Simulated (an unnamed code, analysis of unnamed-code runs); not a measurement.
# A hop of Zn in Al2ZnS4 (Fd-3m), charge −2

How high is the barrier when Zn changes place in Al2ZnS4 (Fd-3m)? The case: V_Zn hop (4.3 Å), charge −2, in a cell of 56 host atoms with 1 Zn taken out.

Method: plane-wave PAW DFT, PBEsol; nudged elastic band between two relaxed defect structures at fixed charge in a uniform background, in the unnamed code.

This is a report of a sequence of runs, with most program output left out.

## Step 1: The starting structure

The cell holds 55 atoms: 16 Al, 7 Zn and 32 S. Its edges and angles: a = 9.974 Å, b = 9.974 Å, c = 9.974 Å, α = 90.0°, β = 90.0°, γ = 90.0°. It derives from Al2ZnS4 (space group Fd-3m). Nearest the centre at fractional (0.625, 0.875, 0.375): Zn22 at 2.16 Å, S29 at 2.59 Å, S55 at 2.59 Å, S46 at 2.59 Å, S35 at 2.59 Å, S43 at 2.59 Å, S51 at 2.59 Å, Al2 at 3.53 Å. The cell carries charge −2.

The cell's shortest repeat is 10.0 Å.

## Step 2: Relaxation of the start point, charge −2

A barrier is counted from a minimum, so both ends are relaxed first. Small random displacements break the symmetry of the ideal sites, so that the defect can distort if it gains by it. The charge of −2 is set by the electron count, and a uniform background keeps the cell neutral.

Contents of qm2.start/input.yaml:

```yaml
crystal:
  lattice:
    - [9.9740448, 0.0, 0.0]
    - [0.0, 9.9740448, 0.0]
    - [0.0, 0.0, 9.9740448]
  atoms:
    - { symbol: Al, position: [0.375, 0.375, 0.625] }
    - { symbol: Al, position: [0.375, 0.875, 0.125] }
    - { symbol: Al, position: [0.875, 0.375, 0.125] }
    - { symbol: Al, position: [0.875, 0.875, 0.625] }
    - { symbol: Al, position: [0.375, 0.125, 0.875] }
    - { symbol: Al, position: [0.375, 0.625, 0.375] }
    - { symbol: Al, position: [0.875, 0.125, 0.375] }
    - { symbol: Al, position: [0.875, 0.625, 0.875] }
[... 43 atom lines left out ...]
    - { symbol: S, position: [0.11593313, 0.11593313, 0.38406687] }
    - { symbol: S, position: [0.11593313, 0.61593313, 0.88406687] }
    - { symbol: S, position: [0.61593313, 0.11593313, 0.88406687] }
    - { symbol: S, position: [0.61593313, 0.61593313, 0.38406687] }
total_charge: -2
basis:
  ecutwfc: 420
  xc_grid: 2
hamiltonian:
  xc: pbesol
kpoints:
  mp_grid: { grid: [1, 1, 1], shift: [0.25, 0.25, 0.25] }
scf:
  occupations: { method: fixed }
  max_iter: 120
output:
  forces: true
relax:
  f_tol: 0.02
  max_steps: 70
  random_displacement: { amplitude: 0.03, seed: 2938 }
```

Run with:

```sh
$ dft run input.yaml --threads 4 --pin off --max-ram 7536MiB --backend cpu --events-out ev --progress --plain --runs-dir out
```

Wall time 38 s (4 threads of Arm Neoverse V1, shared host); peak memory 1.3 GiB; 2.4 min of CPU time.

Step by step:

```csv
step,energy less that of the first step (eV),largest force component (eV/Å)
1,0.0000,1.0238
2,-0.4837,0.3805
3,-0.5995,0.0671
4,-0.5970,0.0702
5,-0.6048,0.0145
```

Relaxation step 4 was tried and not accepted.

The atoms that moved most (Å, from the sites as typed, ahead of the random displacement, the mean shift of all atoms taken out):

```csv
atom,dx,dy,dz,length
Al7,-0.004,-0.080,-0.004,0.080
Al14,-0.080,-0.003,-0.006,0.080
Al3,0.004,0.078,0.002,0.078
Al4,0.001,-0.002,-0.078,0.078
Al15,-0.004,0.075,0.007,0.076
Al2,0.075,0.004,-0.001,0.075
Al6,0.074,0.002,0.008,0.074
Al8,0.010,-0.003,0.073,0.074
```

Neighbours of Zn22 at the end:

```csv
atom,distance (Å)
S29,2.308
S46,2.315
S43,2.316
S36,2.352
Al6,4.079
Al2,4.082
Al7,4.094
Al12,4.095
Al11,4.096
Al4,4.100
S55,4.115
S51,4.118
S35,4.127
```

Numbers from this step:

```yaml
free_energy: -59719.5594 eV
r_m_s_move_of_the_farther_half_of_the_atoms: 0.03063 Å
largest_move_from_the_ideal_geometry_of_this_structure_a_common_shift_of_the_far_atoms_taken_out: 0.08197 Å
```

The relaxation gained 0.605 eV and ended with a largest force component of 0.015 eV/Å.

## Step 3: Relaxation of the end point, charge −2

The end point is relaxed in the same cell and settings, so that the two energies compare. Atoms more than 3.2 Å from the middle of the hop start where the first relaxation left them, the nearer ones on or close to their ideal places, with small random displacements.

Contents of qm2.end/input.yaml:

```yaml
crystal:
  lattice:
    - [9.9740448, 0.0, 0.0]
    - [0.0, 9.9740448, 0.0]
    - [0.0, 0.0, 9.9740448]
  atoms:
    - { symbol: Al, position: [0.37452066, 0.37492652, 0.62528274] }
    - { symbol: Al, position: [0.38243203, 0.87552481, 0.12487798] }
[... 1 atom line left out ...]
    - { symbol: Al, position: [0.87504453, 0.87484448, 0.61722261] }
[... 1 atom line left out ...]
    - { symbol: Al, position: [0.38232508, 0.62525518, 0.37579039] }
    - { symbol: Al, position: [0.87450701, 0.11704083, 0.37460228] }
[... 4 atom lines left out ...]
    - { symbol: Al, position: [0.62475646, 0.6250509, 0.61897297] }
[... 9 atom lines left out ...]
    - { symbol: Zn, position: [0.75, -0.25, 0.25] }
[... 6 atom lines left out ...]
    - { symbol: S, position: [0.36593313, 0.86593313, 0.36593313] }
[... 5 atom lines left out ...]
    - { symbol: S, position: [0.88406687, 0.88406687, 0.38406687] }
[... 7 atom lines left out ...]
    - { symbol: S, position: [0.63406687, 0.86593313, 0.63406687] }
[... 2 atom lines left out ...]
    - { symbol: S, position: [0.63406687, 0.13406687, 0.36593313] }
[... 4 atom lines left out ...]
    - { symbol: S, position: [0.61593313, 0.88406687, 0.11593313] }
[... 3 atom lines left out ...]
    - { symbol: S, position: [0.61593313, 0.61593313, 0.38406687] }
total_charge: -2
basis:
  ecutwfc: 420
  xc_grid: 2
hamiltonian:
  xc: pbesol
kpoints:
  mp_grid: { grid: [1, 1, 1], shift: [0.25, 0.25, 0.25] }
scf:
  occupations: { method: fixed }
  max_iter: 120
output:
  forces: true
relax:
  f_tol: 0.02
  max_steps: 70
  random_displacement: { amplitude: 0.01, seed: 2938 }
```

Wall time 41 s (4 threads); peak memory 1.3 GiB.

Relaxation path:

```csv
step,energy less that of the first step (eV),largest force component (eV/Å)
1,0.0000,1.8680
2,-1.0235,0.5859
3,-1.1823,0.2141
4,-1.2030,0.0777
5,-1.2065,0.0394
6,-1.2073,0.0101
```

The atoms that moved most (Å, from the sites as typed, ahead of the random displacement):

```csv
atom,dx,dy,dz,length
Al14,0.162,0.008,0.010,0.162
Al15,0.003,-0.152,-0.010,0.153
Al16,-0.004,-0.008,-0.149,0.150
Al4,-0.076,-0.002,0.078,0.109
Al2,-0.070,0.000,0.082,0.108
Al7,-0.072,0.079,0.000,0.107
Al6,-0.069,0.079,-0.003,0.105
Al11,0.003,0.062,0.067,0.091
```

Neighbours of Zn22 at the end:

```csv
atom,distance (Å)
S35,2.309
S55,2.317
S51,2.317
S27,2.348
Al7,4.083
Al4,4.083
Al2,4.096
Al6,4.097
Al12,4.097
Al11,4.097
S43,4.119
S46,4.119
S29,4.130
```

Read from the output:

| Quantity | Value |
| --- | --- |
| free energy | -59719.5598 eV |
| r.m.s. move of the farther half of the atoms | 0.03057 Å |
| largest move from the ideal geometry of this structure, a common shift of the far atoms taken out | 0.08320 Å |

The relaxation gained 1.207 eV and ended with a largest force component of 0.010 eV/Å. The end lies within 1 meV of the start.

## Step 4: Nudged elastic band, charge −2

5 movable images are laid between the ends on a pair-potential path, which keeps atoms from colliding in the first guess. Each image feels the true force across the path and a spring force along it. The highest image is set to climb to the top of the path.

This step: plane-wave PAW DFT, PBEsol; nudged elastic band between two relaxed defect structures at fixed charge in a uniform background.

Contents of qm2.neb/input.yaml:

```yaml
crystal:
  lattice:
    - [9.9740448, 0.0, 0.0]
    - [0.0, 9.9740448, 0.0]
    - [0.0, 0.0, 9.9740448]
  atoms:
    - { symbol: Al, position: [0.37439354, 0.37470568, 0.62526268] }
    - { symbol: Al, position: [0.38230491, 0.87530397, 0.12485792] }
    - { symbol: Al, position: [0.87519448, 0.38268322, 0.12522923] }
    - { symbol: Al, position: [0.8749174, 0.87462364, 0.61720254] }
    - { symbol: Al, position: [0.37481147, 0.12456114, 0.87472105] }
    - { symbol: Al, position: [0.38219795, 0.62503434, 0.37577033] }
    - { symbol: Al, position: [0.87437988, 0.11681999, 0.37458222] }
    - { symbol: Al, position: [0.87577998, 0.62459432, 0.88234569] }
    - { symbol: Al, position: [0.12444197, 0.1247133, 0.62445678] }
    - { symbol: Al, position: [0.11856443, 0.62462605, 0.12481225] }
    - { symbol: Al, position: [0.62454782, 0.11874183, 0.12467729] }
    - { symbol: Al, position: [0.62462934, 0.62483006, 0.61895291] }
    - { symbol: Al, position: [0.12479283, 0.37421356, 0.87496549] }
    - { symbol: Al, position: [0.11677033, 0.87457291, 0.37442745] }
    - { symbol: Al, position: [0.62441327, 0.38242368, 0.37567137] }
    - { symbol: Al, position: [0.62507697, 0.87532148, 0.88226039] }
    - { symbol: Zn, position: [0.25031838, 0.25044383, 0.25093679] }
    - { symbol: Zn, position: [0.25007713, 0.75083031, 0.75038369] }
    - { symbol: Zn, position: [0.75065263, 0.25044576, 0.75032451] }
    - { symbol: Zn, position: [-0.00317743, -0.00276535, 0.00162385] }
    - { symbol: Zn, position: [-0.00325257, 0.5013494, 0.49698192] }
    - { symbol: Zn, position: [0.50134376, -0.00299234, 0.49703058] }
    - { symbol: Zn, position: [0.50106411, 0.50132956, 0.00119991] }
    - { symbol: S, position: [0.38221734, 0.11745783, 0.11538026] }
    - { symbol: S, position: [0.38224721, 0.6153779, 0.61789176] }
    - { symbol: S, position: [0.88392542, 0.11669068, 0.6166902] }
    - { symbol: S, position: [0.8835551, 0.61767414, 0.11762268] }
    - { symbol: S, position: [0.365678, 0.36547927, 0.8659742] }
    - { symbol: S, position: [0.36284258, 0.86596024, 0.36593333] }
    - { symbol: S, position: [0.86557369, 0.36294476, 0.36612352] }
    - { symbol: S, position: [0.86621497, 0.86579416, 0.8629957] }
    - { symbol: S, position: [0.38249696, 0.38293134, 0.38535286] }
    - { symbol: S, position: [0.38290566, 0.88475444, 0.88282587] }
    - { symbol: S, position: [0.8849539, 0.3826318, 0.88310699] }
    - { symbol: S, position: [0.88173061, 0.88180065, 0.38194154] }
    - { symbol: S, position: [0.36591863, 0.13347757, 0.63355133] }
    - { symbol: S, position: [0.36406405, 0.63362436, 0.13386762] }
    - { symbol: S, position: [0.86642574, 0.13679266, 0.13343422] }
    - { symbol: S, position: [0.86663556, 0.63334178, 0.63671558] }
    - { symbol: S, position: [0.13324423, 0.36595529, 0.63367597] }
    - { symbol: S, position: [0.13656777, 0.86654372, 0.1332384] }
    - { symbol: S, position: [0.63339577, 0.36424196, 0.13377781] }
    - { symbol: S, position: [0.63346195, 0.86668652, 0.63667829] }
    - { symbol: S, position: [0.13351325, 0.13316079, 0.86597399] }
    - { symbol: S, position: [0.13652844, 0.63330045, 0.36669609] }
    - { symbol: S, position: [0.63306222, 0.13667494, 0.36661156] }
    - { symbol: S, position: [0.63389741, 0.63354773, 0.86428487] }
    - { symbol: S, position: [0.11737119, 0.38230982, 0.11556004] }
    - { symbol: S, position: [0.11680113, 0.88408225, 0.61656939] }
    - { symbol: S, position: [0.61513026, 0.38244215, 0.61779766] }
    - { symbol: S, position: [0.61746299, 0.88370299, 0.11740215] }
    - { symbol: S, position: [0.1165198, 0.11675276, 0.38399194] }
    - { symbol: S, position: [0.1176523, 0.61505517, 0.88245077] }
    - { symbol: S, position: [0.6153985, 0.11745387, 0.88230918] }
    - { symbol: S, position: [0.61731227, 0.61762478, 0.38391715] }
total_charge: -2
basis:
  ecutwfc: 420
  xc_grid: 2
hamiltonian:
  xc: pbesol
kpoints:
  mp_grid: { grid: [1, 1, 1], shift: [0.25, 0.25, 0.25] }
scf:
  occupations: { method: fixed }
  max_iter: 120
output:
  forces: true
neb:
  images: 5
  f_tol: 0.04
  climbing: true
  initial_path: idpp
  max_iterations: 45
  order_check: false
  final_atoms:
    - { symbol: Al, position: [0.37439716, 0.36735169, 0.62497426] }
    - { symbol: Al, position: [0.37529544, 0.87545109, 0.13304417] }
[... 1 atom line left out ...]
    - { symbol: Al, position: [0.86728157, 0.87463654, 0.62498884] }
[... 1 atom line left out ...]
    - { symbol: Al, position: [0.37525643, 0.6331205, 0.37551575] }
    - { symbol: Al, position: [0.8672055, 0.12494464, 0.37455626] }
[... 3 atom lines left out ...]
    - { symbol: Al, position: [0.62485738, 0.12511939, 0.13138096] }
[... 10 atom lines left out ...]
    - { symbol: Zn, position: [0.74850447, -0.24735661, 0.25267451] }
[... 6 atom lines left out ...]
    - { symbol: S, position: [0.36807879, 0.86827186, 0.3682181] }
[... 5 atom lines left out ...]
    - { symbol: S, position: [0.88682411, 0.88394071, 0.38394241] }
[... 7 atom lines left out ...]
    - { symbol: S, position: [0.6320865, 0.86648507, 0.63220873] }
[... 2 atom lines left out ...]
    - { symbol: S, position: [0.63203777, 0.13220675, 0.36647158] }
[... 4 atom lines left out ...]
    - { symbol: S, position: [0.61643081, 0.88331615, 0.11319216] }
[... 3 atom lines left out ...]
    - { symbol: S, position: [0.61640856, 0.61321362, 0.38328807] }
```

The job ended after 8.7 min (4 threads; peak memory 4.7 GiB; 23 min of CPU time).

The path, image by image:

```csv
image,path (Å),energy (eV),"Zn22: x, y, z (Å)"
0,0.000,0.0000,"5.000, -0.030, 4.957"
1,0.657,0.3534,"5.371, -0.395, 4.593"
2,1.314,0.6804,"5.755, -0.772, 4.215"
3,1.971,0.7254,"6.126, -1.136, 3.848"
4,2.628,0.7303,"6.481, -1.498, 3.488"
5,3.488,0.4819,"6.976, -1.985, 3.002"
6,4.347,-0.0004,"7.466, -2.467, 2.520"
```

Read from the output:

```yaml
free_energy: -59718.8290 eV
barrier_forward: 0.7303 eV
barrier_backward: 0.7307 eV
end_less_start: -3.83e-4 eV
hop_length: 4.238 Å
```

Track of the atom that was set to move:

```csv
image,x (Å),y (Å),z (Å),nearest neighbour,distance (Å)
0,5,-0.03,4.957,S,2.308
1,5.371,-0.395,4.593,S,2.238
2,5.755,-0.772,4.215,S,2.274
3,6.126,-1.136,3.848,S,2.445
4,6.481,-1.498,3.488,S,2.364
5,6.976,-1.985,3.002,S,2.235
6,7.466,-2.467,2.52,S,2.309
```

The band met its tolerance of 0.04 eV/Å after 7 iterations, with image 4 on top (the start counts as 0). Zn22, which moves farthest between the ends, has 4 S at 2.31 to 2.35 Å nearest at the start and 3 S at 2.36 Å at the top.

## Step 5: Single point at the start point, PBEsol, denser k-mesh

Three single points on a mesh of more k-points (start, top, end) test the sampling. The start is shown; top and end are run alike.

This step: plane-wave PAW DFT, PBEsol; single point of a defect supercell on a structure of the PBEsol path.

Contents of qm2.start.mesh/input.yaml:

```yaml
crystal:
  lattice:
    - [9.9740448, 0.0, 0.0]
    - [0.0, 9.9740448, 0.0]
    - [0.0, 0.0, 9.9740448]
  atoms:
    - { symbol: Al, position: [0.37439354, 0.37470568, 0.62526268] }
    - { symbol: Al, position: [0.38230491, 0.87530397, 0.12485792] }
[... 1 atom line left out ...]
    - { symbol: Al, position: [0.8749174, 0.87462364, 0.61720254] }
[... 1 atom line left out ...]
    - { symbol: Al, position: [0.38219795, 0.62503434, 0.37577033] }
    - { symbol: Al, position: [0.87437988, 0.11681999, 0.37458222] }
[... 3 atom lines left out ...]
    - { symbol: Al, position: [0.62454782, 0.11874183, 0.12467729] }
[... 10 atom lines left out ...]
    - { symbol: Zn, position: [0.50134376, -0.00299234, 0.49703058] }
[... 6 atom lines left out ...]
    - { symbol: S, position: [0.36284258, 0.86596024, 0.36593333] }
[... 5 atom lines left out ...]
    - { symbol: S, position: [0.88173061, 0.88180065, 0.38194154] }
[... 7 atom lines left out ...]
    - { symbol: S, position: [0.63346195, 0.86668652, 0.63667829] }
[... 2 atom lines left out ...]
    - { symbol: S, position: [0.63306222, 0.13667494, 0.36661156] }
[... 4 atom lines left out ...]
    - { symbol: S, position: [0.61746299, 0.88370299, 0.11740215] }
[... 3 atom lines left out ...]
    - { symbol: S, position: [0.61731227, 0.61762478, 0.38391715] }
total_charge: -2
basis:
  ecutwfc: 420
  xc_grid: 2
hamiltonian:
  xc: pbesol
kpoints:
  mp_grid: { grid: [2, 2, 2], shift: [0.5, 0.5, 0.5] }
scf:
  occupations: { method: fixed }
  max_iter: 120
output:
  forces: true
  eigenvalues: true
checkpoint:
  write: "../qm2.start.mesh.run"
  compress: false
  write_wavefunctions: false
  write_every: 100000
```

The job ended after 39 s (4 threads; peak memory 3.7 GiB; 2.6 min of CPU time).

This step gave:

* free energy: -59719.5525 eV

## Step 6: Barrier from single points, PBEsol, denser k-mesh

Analysis of the runs above: barrier from PBEsol single points on the PBEsol path.

It gives:

```yaml
barrier_forward: 0.7551 eV
barrier_backward: 0.7558 eV
end_less_start: -6.32e-4 eV
```

This gives 0.755 eV against the band's 0.730 eV (backward 0.756 against 0.731 eV). This mesh holds only the band's own point and its sign variants, so it tests the average over those and no finer sampling.

## Step 7: Single point at the start point, LDA

Three single points with LDA show how much the barrier depends on that choice; lattice and path are kept. The start is shown; top and end are run alike.

This step: plane-wave PAW DFT, LDA; single point of a defect supercell on a structure of the PBEsol path.

qm2.start.lda/input.yaml, as its differences from qm2.start.mesh/input.yaml of step 5:

```diff
@@ -34,5 +34,5 @@
 hamiltonian:
-  xc: pbesol
+  xc: lda
 kpoints:
-  mp_grid: { grid: [2, 2, 2], shift: [0.5, 0.5, 0.5] }
+  mp_grid: { grid: [1, 1, 1], shift: [0.25, 0.25, 0.25] }
 scf:
@@ -44,3 +44,3 @@
 checkpoint:
-  write: "../qm2.start.mesh.run"
+  write: "../qm2.start.lda.run"
   compress: false
```

It took 11 s on 4 threads; peak memory 1.4 GiB.

Numbers from this step:

```yaml
free_energy: -58800.0441 eV
```

## Step 8: Barrier from single points, LDA

Analysis of the runs above: barrier from LDA single points on the PBEsol path.

It gives:

```yaml
barrier_forward: 0.7978 eV
barrier_backward: 0.7964 eV
end_less_start: 0.001397 eV
```

This gives 0.798 eV against the band's 0.730 eV.

## Step 9: Saddle search from image 4

A minimum-mode search from an image of the band needs no end points, and checks the top by another method.

This step: plane-wave PAW DFT, PBEsol; minimum-mode saddle search in a defect supercell, started from an image of the band.

Contents of qm2.saddle/input.yaml:

```yaml
crystal:
  lattice:
    - [9.9740448, 0.0, 0.0]
    - [0.0, 9.9740448, 0.0]
    - [0.0, 0.0, 9.9740448]
  atoms:
    - { symbol: Al, position: [0.37397142, 0.36713519, 0.62543306] }
    - { symbol: Al, position: [0.37611175, 0.87559213, 0.12854941] }
    - { symbol: Al, position: [0.87654235, 0.38203514, 0.1237006] }
    - { symbol: Al, position: [0.87139441, 0.87487775, 0.62356023] }
    - { symbol: Al, position: [0.37396721, 0.12537233, 0.86713794] }
    - { symbol: Al, position: [0.37613335, 0.62856811, 0.37563749] }
    - { symbol: Al, position: [0.87143592, 0.1235395, 0.37489053] }
    - { symbol: Al, position: [0.87652817, 0.62367055, 0.88202577] }
[... 43 atom lines left out ...]
    - { symbol: S, position: [0.11543114, 0.11479885, 0.38327461] }
    - { symbol: S, position: [0.11783706, 0.61601507, 0.88211397] }
    - { symbol: S, position: [0.61615661, 0.11488322, 0.88343388] }
    - { symbol: S, position: [0.61468625, 0.61805308, 0.38519452] }
total_charge: -2
basis:
  ecutwfc: 420
  xc_grid: 2
hamiltonian:
  xc: pbesol
kpoints:
  mp_grid: { grid: [1, 1, 1], shift: [0.25, 0.25, 0.25] }
scf:
  occupations: { method: fixed }
  max_iter: 120
output:
  forces: true
saddle:
  mode_guess:
    - [0.0049, -0.003, -0.0046]
    - [-0.0343, 0.0051, 0.0233]
[... 1 atom line left out ...]
    - [-0.0217, 0.0048, 0.0349]
[... 1 atom line left out ...]
    - [-0.0344, 0.0237, 0.005]
    - [-0.0214, 0.0352, 0.0045]
[... 4 atom lines left out ...]
    - [-0.0046, 0.0203, 0.0314]
[... 9 atom lines left out ...]
    - [0.561, -0.5604, -0.5581]
[... 6 atom lines left out ...]
    - [0.0008, 0.0098, 0.0095]
[... 5 atom lines left out ...]
    - [0.0721, 0.0273, 0.0267]
[... 7 atom lines left out ...]
    - [-0.0096, 0.0044, -0.0017]
[... 2 atom lines left out ...]
    - [-0.0093, -0.0023, 0.0039]
[... 4 atom lines left out ...]
    - [-0.0257, 0.0193, -0.063]
[... 3 atom lines left out ...]
    - [-0.0257, -0.0628, 0.0187]
  f_tol: 0.05
  max_steps: 30
  order_check: false
  dr2_threshold: 1.0e-08
```

Elapsed: 3.1 min, on 4 threads; peak memory 1.4 GiB; 12 min of CPU time.

Read from the output:

```yaml
free_energy: -59718.8291 eV
barrier_forward: 0.7303 eV
barrier_of_band: 0.7303 eV
```

This gives 0.730 eV against the band's 0.730 eV: both methods end at the same energy.

## Step 10: Results

```
barrier forward                                   : 0.73 eV
barrier backward                                  : 0.73 eV
end less start                                    : 0.00 eV
hop length                                        : 4.24 Å
band iterations, as the log counts them           : 7
barrier from single points, PBEsol, denser k-mesh : 0.76 eV
barrier from single points, LDA                   : 0.80 eV
saddle search from image 4                        : 0.73 eV
```

**Reading.** The top of the band lies 0.73 eV above the start and 0.73 eV above the end, which are alike in energy and neighbours. With an assumed prefactor of 1e13 per second it gives one hop a second along this one path at about 280 K; whether such hops link up through the crystal wasn't checked. Across functionals on this path (PBEsol 0.730 and LDA 0.798 eV) the forward values spread by 0.067 eV. No image-charge correction is applied; it largely cancels along a path if the charge stays localised alike. What this leaves open: one k-point off the zone centre stands for the whole zone.

[Logs are printed without paths, hosts, clocks, repeated set-up lines and the standing remarks that a program may print on its own settings, such as how far it seeks lower states.]

[Hosts, paths, dates, database ids (printed as entryN), source tags and the programs' standing remarks are cut or masked in the printed files.]
